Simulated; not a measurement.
# CaF2 (Fm-3m): the host for defect calculations

Before any defect goes in: CaF2 (Fm-3m) at rest, and how it screens a charge.

Program: an electronic-structure code. Level of theory: plane-wave PAW DFT, PBEsol; relaxation of the host's cell and atoms; PAW set soft_1, in the first sound run; inputs show where later runs differ. Results are calculated unless marked as measured.

**Measured values to reproduce.**

“Microwave characterisation of CaF2 at cryogenic temperatures using a dielectric resonator technique” (2012, arxiv:1209.0110) reports for CaF2, fluorite, by TE011 dielectric resonator (Bridgman-grown crystal machined into a cylinder, 81 K): static dielectric constant (real relative permittivity at 29.25 GHz, 81 K) 6.505 ± 0.026 [Microwave value at 29.25 GHz; uncertainty dominated by sample dimensions].

**1. The starting structure**

It takes space group Fm-3m (No. 225, cubic). Conventional cell: a = 5.516 Å, b = 5.516 Å, c = 5.516 Å, α = 90.00°, β = 90.00°, γ = 90.00°. Nearest to Ca lie 8 F at 2.39 Å. Nearest to F lie 4 Ca at 2.39 Å. Farther neighbours and most contacts between anions are not listed.

**2. Host cell relaxation**

Cell and atoms are relaxed together, until forces and stress fall under their thresholds.

Input file cell/input.yaml:

```yaml
crystal:
  lattice:
    - [0.0, 2.758026, 2.758026]
    - [2.758026, 0.0, 2.758026]
    - [2.758026, 2.758026, 0.0]
  atoms:
    - { symbol: Ca, position: [0.0, 0.0, 0.0] }
    - { symbol: F, position: [0.75, 0.75, 0.75] }
    - { symbol: F, position: [0.25, 0.25, 0.25] }
basis:
  ecutwfc: 420
  xc_grid: 2
hamiltonian:
  xc: pbesol
  pseudopotentials: { kind: paw, paw: { folder: soft_1 }, xc_functional: pbe }
kpoints:
  mp_grid: { grid: [9, 9, 9] }
scf:
  occupations: { method: fixed }
  max_iter: 100
relax:
  f_tol: 0.005
  max_steps: 60
  cell: {}
output:
  forces: true
  stress: true
checkpoint:
  write: "../cell.run"
  compress: false
  write_wavefunctions: false
  write_every: 100000
```

Command:

```sh
$ dft run input.yaml --threads 32 --pin off --max-ram 84787MiB --backend cuda --events-out ev --progress --plain --runs-dir out --max-vram 78GiB
```

Numbers of over 12 decimals in the logs are rounded to 6 here.

Log:

```text
[... repeated set-up lines and file paths are left out, and long positions are rounded to six places ...]
Engine: dft, aarch64-unknown-linux-gnu
Pseudopotentials: kind: paw
Pseudopotential: Ca, paw, valence charge 10, recommended cutoff 420 eV (normal), soft_1/Ca.paw
Pseudopotential: F, paw, valence charge 7, recommended cutoff 420 eV (normal), soft_1/F.paw
Functional definition: PBEsol
  exchange = pbesol_x
  correlation = pbesol_c
[...]
Crystal: 3 atoms, lattice volume = 41.959 Å³
Basis set: ecut = 420 eV, 869 PW (Γ), exchange–correlation on 54×54×54 points (8 copies of the dense FFT grid, shifted against one another)
Bands: 16, of which v1, the nominal top of the filled ones, is band 12 counted from 1 (11 counted from 0)
Symmetry: 48 space group operations
Space group: Fm-3m (ITA 225), of the structure as read, at distance tolerance 3.5e-5 Å
k-points: 35 of 729
Non-local potential: Ca, projectors of the file, l = 0: 3, l = 1: 2, l = 2: 2
Non-local potential: F, projectors of the file, l = 0: 2, l = 1: 2, l = 2: 1
PAW form: soft (Blöchl's): semilocal exchange-correlation on the pseudo side does not see the compensation charge
PAW frozen core: Ca, regenerated for the run's functional, and the local potential with it (the file was generated under x = pbe(κ = 0.804, μ = 0.219515), c = pbe(β = 0.066725))
PAW frozen core: F, regenerated for the run's functional, and the local potential with it (the file was generated under x = pbe(κ = 0.804, μ = 0.219515), c = pbe(β = 0.066725))
PAW one-centre angular grid: Ca, 110 points (default); XC on 64 Gauss nodes
PAW one-centre angular grid: F, 110 points (default); XC on 64 Gauss nodes
Initial density: superposition of atomic densities (chi_scale 0.1, normalization cell, long waves kept (reshape's long-wave potential 0.00 eV rms))
Initial wavefunctions: pseudopotential atomic-orbital guess
[...]
Functional: x = pbesol(κ = 0.804, μ = 0.123457), c = pbesol(β = 0.046)
SCF iter   1: F=—  HF=-3404.191610 eV  |Δ(HF+E_count)|=         —  Δρ=1.74e-1  dr2=1.20e1  Hψ=2774
preconditioner: auto → none  [insulator: Δε(μ)=3.941 eV  Ē_g=15.489 eV  n_scr=14 (ndim 8)  ℏωp=26.9 eV  f_vac=0.000  ε∞_Penn≈4.0]
SCF iter   2: F=—  HF=-3402.171154 eV  |Δ(HF+E_count)|=    2.02e0  Δρ=1.31e-1  dr2=4.55e0  Hψ=1725
[...]
SCF iter   8: F=-3400.868688 eV  HF=-3400.868688 eV  |Δ(HF+E_count)|=   8.15e-9  Δρ=2.28e-6  dr2=2.14e-9  Hψ=1943
SCF 1 converged in 8 iterations: F = -3400.868688 eV  dr2 = 2.14e-9
  greatest PAW one-centre occupation: 0.995 electrons in one spin orbital (limit 2), on the Ca atom at site 0 (counted from 0), in its partial waves of l = 0
relax step   1: F+E_penalty+E_count = -3400.86868831 eV  Δ(F+E_penalty+E_count) = +0.000e0 eV  max|allowed force component| = 5.011e-18 eV/Å  Δτ_max = 0.0000 Å  P = -4.033 GPa  Ω = 41.959 Å³  (8 SCF iters, dr2 threshold 1.00e-7 eV, accepted)
[... the SCF cycles and remarks between the steps are left out from here to the last step ...]
relax step   2: F+E_penalty+E_count = -3400.89935061 eV  Δ(F+E_penalty+E_count) = -3.066e-2 eV  max|allowed force component| = 4.626e-17 eV/Å  Δτ_max = 0.0000 Å  P = -0.492 GPa  Ω = 40.128 Å³  energy of the carried Pulay correction = +4.046e-3 eV  (6 SCF iters, dr2 threshold 3.00e-7 eV, accepted)
relax step   3: F+E_penalty+E_count = -3400.90024407 eV  Δ(F+E_penalty+E_count) = -8.935e-4 eV  max|allowed force component| = 3.816e-17 eV/Å  Δτ_max = 0.0000 Å  P = +0.038 GPa  Ω = 39.886 Å³  energy of the carried Pulay correction = +4.595e-3 eV  (5 SCF iters, dr2 threshold 3.00e-7 eV, accepted)
relax step   4: F+E_penalty+E_count = -3400.89706836 eV  Δ(F+E_penalty+E_count) = +3.176e-3 eV  max|allowed force component| = 3.624e-17 eV/Å  Δτ_max = 0.0000 Å  P = -0.163 GPa  Ω = 39.886 Å³  stress off target by 1.63e-1 GPa  SCF on the basis re-selected at this cell (its energy is not comparable with the rows above)  (6 SCF iters)
relax step   5: F+E_penalty+E_count = -3400.89726998 eV  Δ(F+E_penalty+E_count) = -2.016e-4 eV  max|allowed force component| = 3.893e-17 eV/Å  Δτ_max = 0.0000 Å  P = +0.002 GPa  Ω = 39.812 Å³  energy of the carried Pulay correction = +1.643e-4 eV  (5 SCF iters, dr2 threshold 6.68e-8 eV, accepted)
[...]
iter 1 solved again at ethr=1.48e-7 eV; its pass at ethr=3.10e-3 eV (dr2=3.56e-5 eV) is discarded
SCF iter   1: F=—  HF=-3400.897227 eV  |Δ(HF+E_count)|=         —  Δρ=1.35e-5  dr2=2.08e-8  Hψ=4346
[...]
SCF iter   2: F=—  HF=-3400.897141 eV  |Δ(HF+E_count)|=   8.60e-5  Δρ=7.73e-6  dr2=1.27e-8  Hψ=1020
SCF iter   3: F=—  HF=-3400.897141 eV  |Δ(HF+E_count)|=  1.56e-10  Δρ=4.18e-6  dr2=1.62e-9  Hψ=761
SCF iter   4: F=—  HF=-3400.897141 eV  |Δ(HF+E_count)|=   2.50e-9  Δρ=1.13e-6  dr2=3.17e-10  Hψ=980
SCF iter   5: F=—  HF=-3400.897141 eV  |Δ(HF+E_count)|=  6.32e-11  Δρ=4.29e-7  dr2=3.63e-11  Hψ=887
SCF iter   6: F=-3400.897141 eV  HF=-3400.897141 eV  |Δ(HF+E_count)|=  9.55e-12  Δρ=1.23e-7  dr2=1.94e-12  Hψ=3468
SCF 6 converged in 6 iterations: F = -3400.897141 eV  dr2 = 1.94e-12
relax step   6: F+E_penalty+E_count = -3400.89714134 eV  Δ(F+E_penalty+E_count) = +1.286e-4 eV  max|allowed force component| = 3.469e-17 eV/Å  Δτ_max = 0.0000 Å  P = -0.003 GPa  Ω = 39.812 Å³  stress off target by 3.27e-3 GPa  SCF on the basis re-selected at this cell (its energy is not comparable with the rows above)  (6 SCF iters)
basis re-selected at this cell: Δ(F+E_penalty+E_count) = +1.286e-4 eV, ΔP = -0.006 GPa vs the last step (what re-selecting the basis moved, of the pressure what is left beyond the Pulay correction that the steps carried, after the strain that the cell walked [...]
SCF converged after 6 iterations
Free energy (F): -3400.897141 eV
Harris-Foulkes:  -3400.897141 eV  (|F-HF|=3.64e-12)
Internal energy: -3400.897141 eV  (E = F + TS)
E sigma→0 (E₀):  -3400.897141 eV
Fermi energy:    3.422049 eV
--- Per-component energies (eV) ---
  E_band       = -182.006056
  E_kinetic    = 650.890421
  E_local      = -1779.052841  (includes V_loc(G=0)·N_el)
  E_nonlocal   = 265.962991
  E_hartree    = 627.022923
  E_xc         = -280.100739
  E_vxc        = -356.167814  (∫ρ·V_xc dr)
  E_paw        = -1239.869289  (= ΣΔE_a)
  E_vpaw       = -217.686043  (= ΣTr[D̂ρ^β])
  E_aug_tail   = 0.001394  (compensation charges beyond the density's cutoff)
  E_ewald      = -1645.955681
  E_core_change = 0.203680  (= ΣΔE_core)
  E_smearing   = -0.000000  (= −TS)
  E_closure    = -0.000000  (closes the sum)
  Σ components = -3400.897141   (vs F -3400.897141, Δ=0.00e0)
--- Forces (eV/Å), atoms counted from 1 ---
  atom   1  Ca     0.00000000    -0.00000000    -0.00000000
  atom   2  F     -0.00000000    -0.00000000    -0.00000000
  atom   3  F      0.00000000     0.00000000     0.00000000
  max |Σ_I F_I| component: 4.63e-18 eV/Å
--- Stress (GPa, compression-positive) ---
       -0.003266      -0.000000      -0.000000
       -0.000000      -0.003266       0.000000
       -0.000000      -0.000000      -0.003266
  P = ⅓ Tr σ = -0.0033 GPa (-0.033 kbar)
--- Band table (eV; the first three rows and the last of 35) ---
  k-point 0: bands = ["-32.2695", "-16.4313", "-15.6087", "-13.2934", [... 8 left out ...] "10.6866", "12.6561", "12.6561", "14.8497"]
  k-point 1: bands = ["-32.2649", "-16.4666", "-15.6423", "-13.2990", [... 8 left out ...] "11.0139", "12.6849", "12.6849", "14.7211"]
  [... further k-points left out ...]
--- Relaxed structure (4 steps of the walk, 4 accepted, 2 SCFs on fresh bases) ---
  F+E_penalty+E_count = -3400.89714134 eV   max|allowed force component| = 3.469e-17 eV/Å   (the final SCF, on the basis selected at the relaxed cell)
  cell:  # Å, volume = 39.8117 Å³
    - [0, 2.710151, 2.710151]
    - [2.710151, 0, 2.710151]
    - [2.710151, 2.710151, 0]
  atoms:
    - { symbol: Ca, position: [0, 0, 0] }
    - { symbol: F, position: [0.75, 0.75, 0.75] }
    - { symbol: F, position: [0.25, 0.25, 0.25] }
```

Run time: 1.8 s. Hardware: 1 × NVIDIA GB200 with 32 threads of Arm Neoverse V2, shared host; peak memory 0.95 GiB.

Step by step:

```csv
step,energy less that of the first step (eV),largest force component (eV/Å),pressure (GPa),volume (Å³)
1,0.0000,0.0000,-4.03,41.96
2,-0.0307,0.0000,-0.49,40.13
3,-0.0316,0.0000,0.04,39.89
4,-0.0284,0.0000,-0.16,39.89
5,-0.0286,0.0000,0.00,39.81
6*,-0.0285,0.0000,0.00,39.81
```

Relaxation steps marked * repeat the geometry before them on a plane-wave basis chosen anew for their cell, so energy and pressure can jump there. The log counts 2 steps on a newly chosen plane-wave basis, not all of them marked here; energy and pressure can jump at such steps.

Forces are held to the 48 operations that the run works with; a distortion that breaks them can't arise in this run.

```csv
"conventional cell, symmetrised",before,after,change
a (Å),5.516,5.420,-1.7 %
b (Å),5.516,5.420,-1.7 %
c (Å),5.516,5.420,-1.7 %
volume (Å³/atom),13.99,13.27,-5.1 %
```

The relaxed structure:

```xyz
3
Lattice="0.0000 2.7102 2.7102 2.7102 0.0000 2.7102 2.7102 2.7102 0.0000" Properties=species:S:1:pos:R:3 pbc="T T T"
Ca    0.0000    0.0000    0.0000
F     4.0652    4.0652    4.0652
F     1.3551    1.3551    1.3551
```

This step gave:

```
pressure : -0.003266 GPa
```

The relaxation ends with a pressure of 0.00 GPa.

**3. Dielectric tensors of the host**

The response to a uniform electric field gives the electronic dielectric tensor.

This step: plane-wave PAW DFPT, PBEsol; dielectric tensors, Born charges and zone-centre modes of the host; PAW set soft_1.

Input file eps/input.yaml:

```yaml
crystal:
  lattice:
    - [0.0, 2.710151393, 2.710151393]
    - [2.710151393, 0.0, 2.710151393]
    - [2.710151393, 2.710151393, 0.0]
  atoms:
    - { symbol: Ca, position: [0.0, 0.0, 0.0] }
    - { symbol: F, position: [0.75, 0.75, 0.75] }
    - { symbol: F, position: [0.25, 0.25, 0.25] }
basis:
  ecutwfc: 420
hamiltonian:
  xc: pbesol
  pseudopotentials: { kind: paw, paw: { folder: soft_1 }, xc_functional: pbe }
kpoints:
  mp_grid: { grid: [8, 8, 8] }
scf:
  occupations: { method: fixed }
  max_iter: 100
phonons:
  method: dfpt
  dielectric: true
  rigid_motions: translations
```

Log:

```text
[...]
device memory: the entry about to start is reckoned to put 1.5 GiB on a device that reports 182.5 GiB free (of which the cap on the GPU budget leaves the run 78.0 GiB)
GPU FFT provider: cuFFT
GPU libraries: cuBLAS 13.8.1, cuFFT 12.4.0, cuSOLVER 12.3.2
GPU matrix products: emulated (plane waves: as basis.precision tells), large ones in fixed point in workspaces of 1.00 GiB
Crystal: 3 atoms, lattice volume = 39.812 Å³
Basis set: ecut = 420 eV, 749 PW (Γ), exchange–correlation on 54×54×54 points (8 copies of the dense FFT grid, shifted against one another)
Bands: 16, of which v1, the nominal top of the filled ones, is band 12 counted from 1 (11 counted from 0)
[... 1 set-up line as in the run before ...]
k-points: 95 of 512 (irreducible under 4 space group operations, time reversal used)
[...]
GPU buffer pool allocated for 19683 grid points (all kernels)
GPU transforms: local potential and band sums: pruned to the plane-wave sphere, on 25×25×25
[...]
SCF iter   1: F=—  HF=-3404.145879 eV  |Δ(HF+E_count)|=         —  Δρ=1.73e-1  dr2=1.13e1  Hψ=7534
[...]
SCF iter   9: F=-3400.897059 eV  HF=-3400.897059 eV  |Δ(HF+E_count)|=  5.69e-10  Δρ=6.47e-8  dr2=7.58e-13  Hψ=10675
SCF 1 converged in 9 iterations: F = -3400.897059 eV  dr2 = 7.58e-13
[...]
the response reads at least the filled bands of the reference SCF and the lowest empty band at each k-point, and that SCF's band table does not vouch for those bands. The notice of the band table in this run's record says why
DFPT response loops at Γ: preconditioner auto → none (the input reference at scf.mixing.eps_inf says where Resta's filter doesn't serve); β = 0.50; Broyden in place of MSR1
SCF converged after 9 iterations
Free energy (F): -3400.897059 eV
[...]
Internal energy: -3400.897059 eV  (E = F + TS)
E sigma→0 (E₀):  -3400.897059 eV
Fermi energy:    3.440764 eV
[...]
--- Band table (eV; the first three rows and the last of 95) ---
[...]
[... further k-points left out ...]
--- Phonons (Γ-DFPT): 2 representative perturbations + reference, on 95 of 512 k-points (Σ response iterations 12) ---
  k mesh reduced under 4 symmetry operations, with k and −k counted as one. Each operation leaves every solved perturbation unchanged. A smaller set is not considered because the run solves the response to a homogeneous field
  ASR residual: 4.906e-5 → 0.000e0 eV/Å²; symmetrization residual: 1.834e-6 eV/Å²
  ASR residual per site (eV/Å²): 2.43e-5 4.91e-5 4.91e-5
  Γ frequencies (cm⁻¹): 0.00 0.00 0.00 249.06 249.06 249.06 318.70 318.70 318.70
  ε∞ (high-frequency dielectric tensor):
        2.323724    -0.000000    -0.000000
        0.000000     2.323724     0.000000
        0.000000    -0.000000     2.323724
  ε⁰ (static dielectric tensor: ions relaxed, cell fixed):
        8.084303     0.000000    -0.000000
        0.000000     8.084303     0.000000
       -0.000000     0.000000     8.084303
  ε⁰ − ε∞ (ionic part):
        5.760579     0.000000    -0.000000
        0.000000     5.760579     0.000000
       -0.000000     0.000000     5.760579
  softest optical mode at Γ: 249.06 cm⁻¹; the repairs (sum rule, projections) moved no ω² at Γ by more than (0.97 cm⁻¹)²
  Born effective charges Z* (e; rows j = field, columns β = displacement):
    site 0:
         2.37463    0.00000   -0.00000
        -0.00000    2.37463   -0.00000
         0.00000    0.00000    2.37463
    site 1:
        -1.18731   -0.00000    0.00000
         0.00000   -1.18731    0.00000
         0.00000   -0.00000   -1.18731
    site 2:
        -1.18731    0.00000    0.00000
         0.00000   -1.18731    0.00000
         0.00000   -0.00000   -1.18731
  Z* charge neutrality: 3.634e-6 e pre-enforcement
  k-mesh period / interband length: 30.7 Å / 0.87 Å = 35.38 at k = (0.0000, 0.0000, 0.0000), direct gap 7.507 eV — 14 or more, which is no proof of convergence
  optical modes at Γ without the LO–TO term, one row a degenerate level:
      ω (cm⁻¹)  modes    IR ((D/Å)²/amu)
        249.06      3            20.0094
        318.70      3             0.0000
  optical modes at Γ + LO–TO along q̂ = [1.0000, 0.0000, 0.0000]:
      ω (cm⁻¹)  modes    IR ((D/Å)²/amu)
        249.06      2            13.3396
        318.70      3             0.0000
        464.54      1             6.6698
  optical modes at Γ + LO–TO along q̂ = [0.0000, 1.0000, 0.0000]:
      ω (cm⁻¹)  modes    IR ((D/Å)²/amu)
        249.06      2            13.3396
        318.70      3             0.0000
        464.54      1             6.6698
  optical modes at Γ + LO–TO along q̂ = [0.0000, 0.0000, 1.0000]:
      ω (cm⁻¹)  modes    IR ((D/Å)²/amu)
        249.06      2            13.3396
        318.70      3             0.0000
        464.54      1             6.6698
```

Wall time 3.2 s (1 × NVIDIA GB200 with 32 threads); peak memory 1.4 GiB.

The column dr2 measures how far the density is from self-consistency, as an energy; F and HF (Harris–Foulkes) agree once it is small.

Electronic dielectric tensor:

```
2.32 0.00 0.00
0.00 2.32 0.00
0.00 0.00 2.32
```

Static dielectric tensor:

```
8.08 0.00 0.00
0.00 8.08 0.00
0.00 0.00 8.08
```

The electronic dielectric tensor is isotropic, 2.32. The static dielectric tensor is isotropic, 8.08.

**4. Outcome**

* primitive cell vectors, lengths: 3.833, 3.833, 3.833 Å
* electronic dielectric constant: 2.32
* static dielectric constant: 8.08
* gap on the k-mesh of the response run (PBEsol): 7.25 eV

The cell shrank by 5.1 % in volume. The k-mesh can miss the band edges, so this gap is an upper bound at this level. All at zero temperature.

Calculation against experiment:

| quantity | measured | PBEsol |
| --- | --- | --- |
| static dielectric constant (mean of the tensor) | 6.505 | 8.08 (+24.3 %) |

Measured values from arxiv:1209.0110 (2012).

How well it matches: The static dielectric constant is off by +24.3 %: fair agreement. The grades are ours: good and fair within 10 and 25 % for the static dielectric constant. Zero-point motion and thermal expansion (measured at up to 81 K) are not in the computed static dielectric constant.

[Logs are printed without paths, hosts, clocks, repeated set-up lines and the standing remarks that a program may print on its own settings, such as how far it seeks lower states.]

[Hosts, paths, dates, database ids (printed as entryN), source tags and the programs' standing remarks are cut or masked in the printed files.]

[Runs of the host that timed out are not shown.]

[For some hosts the program warned that the k-mesh of the response run may be too coarse for force constants and the static dielectric constant; such warnings are not always shown.]
